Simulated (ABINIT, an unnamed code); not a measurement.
# Hf (Hafnium): vibrational entropy S against temperature, fitted and tested on a withheld row

System: Hf (Hafnium), 2 Hf in the cell, space group P6_3/mmc. Cell as run: a = 3.205, b = 3.205, c = 5.074 Å, angles 90.0, 90.0, 120.0°, 2 atoms.

Method: DFT PBE, scalar-relativistic, plane waves, PseudoDojo norm-conserving pseudopotentials (ABINIT 10.8.3). Settings shared by all rows: cutoff 25 Ha, 12×12×6 k-mesh, nonlocal form Legendre, Gaussian occupations, smearing width 0.01 Ha, 3×3×2 q-mesh, DOS mesh 16×16×9. The base run prints -0.57 GPa, mostly the error of a finite basis; the relaxation, with a smoothed and higher cutoff, had brought the cell to rest. These are harmonic frequencies at zero temperature: anharmonic shifts and linewidths and thermal expansion are left out. Spin-orbit coupling is left out, which can matter for the heavy elements here. Electron-phonon sums were run after this but are left out, since no second program bore their λ out within 30 %; a λ that a log prints is not taken as a result. The cutoff lies under the value recommended for these files.

Harmonic thermodynamic functions per atom, summed over the density of states scaled to three modes an atom; melting is ignored.

The table, with one value held back:

```tsv
temperature (K)	vibrational entropy S (J/mol-atom/K)
0	0.00
50	7.09
100	19.23
200	34.92
300	44.72
400	51.78
500	57.29
600	?
700	65.64
800	68.96
900	71.89
1000	74.51
```

Choose a law, fit it, and give the withheld vibrational entropy S (temperature = 600 K).

**Law.** At high temperature the harmonic entropy is S = 3R [ln(T/θ₀) + 1] + b/T², with kθ₀ the geometric mean of ħω, so S − 3R ln T is a straight line in 1/T² (3R = 24.943 J/(mol K), T in K). Only rows from 300 K up are used. In symbols, S − 3R ln T = c0 + c1 (10⁴/T²), with vibrational entropy S in J/mol-atom/K.

**Fit.** Least squares on 7 rows: the means are 0.0388556 for 10⁴/T² and -97.7234 for S − 3R ln T; the sums about the means are Sxx = 0.00819644 and Sxy = 0.0193959. So c1 = Sxy/Sxx = 2.3664 and c0 = -97.7234 − c1 × 0.0388556 = -97.8153.

```tsv
temperature (K)	10⁴/T²	S − 3R ln T	computed	fit	computed − fit
300	0.11111	-97.5517	44.72	44.719	0.001
400	0.0625	-97.6675	51.78	51.780	0.000
500	0.04	-97.7235	57.29	57.293	-0.003
700	0.020408	-97.7662	65.64	65.639	0.001
800	0.015625	-97.7769	68.96	68.959	0.001
900	0.012346	-97.7849	71.89	71.889	0.001
1000	0.01	-97.7929	74.51	74.511	-0.001
```

The intercept is 3R (1 − ln θ₀), so θ₀ = exp(1 − c0/3R) = 137 K, or 95.4 cm⁻¹.

**Prediction.** At temperature = 600 K, 10⁴/T² = 0.027778, the fit gives S − 3R ln T = -97.7496, so the law predicts 61.812 J/mol-atom/K. The computed value is 61.81 J/mol-atom/K, within one unit of its last digit of the prediction. The row lies between fitted rows, so this is an interpolation.

Measured cost of this study's runs, whether or not they are used above (ABINIT, PBE, Hf, 2 atoms, k-mesh 12×12×6, cutoff 25 Ha), on shared hosts:

| run | q-mesh | hardware | wall time |
| --- | --- | --- | --- |
| single point | – | 8 MPI ranks of Arm Neoverse V1 | 16 s |
| phonons by linear response | 3×3×2 | 8 MPI ranks of Arm Neoverse V1 | 27 min |
| phonon density of states | 3×3×2 | 1 thread of Arm Neoverse V1 | 0.58 s |

Each time is that of one step. Some steps read the files of earlier runs, which need not all be listed here.

[Host names and launcher messages were left out of these logs when they were recorded.]

[Logs are printed without paths, hosts, clocks, repeated set-up lines and the standing remarks that a program may print on its own settings, such as how far it seeks lower states.]

[Hosts, paths, dates, database ids (printed as entryN), source tags and the programs' standing remarks are cut or masked in the printed files.]
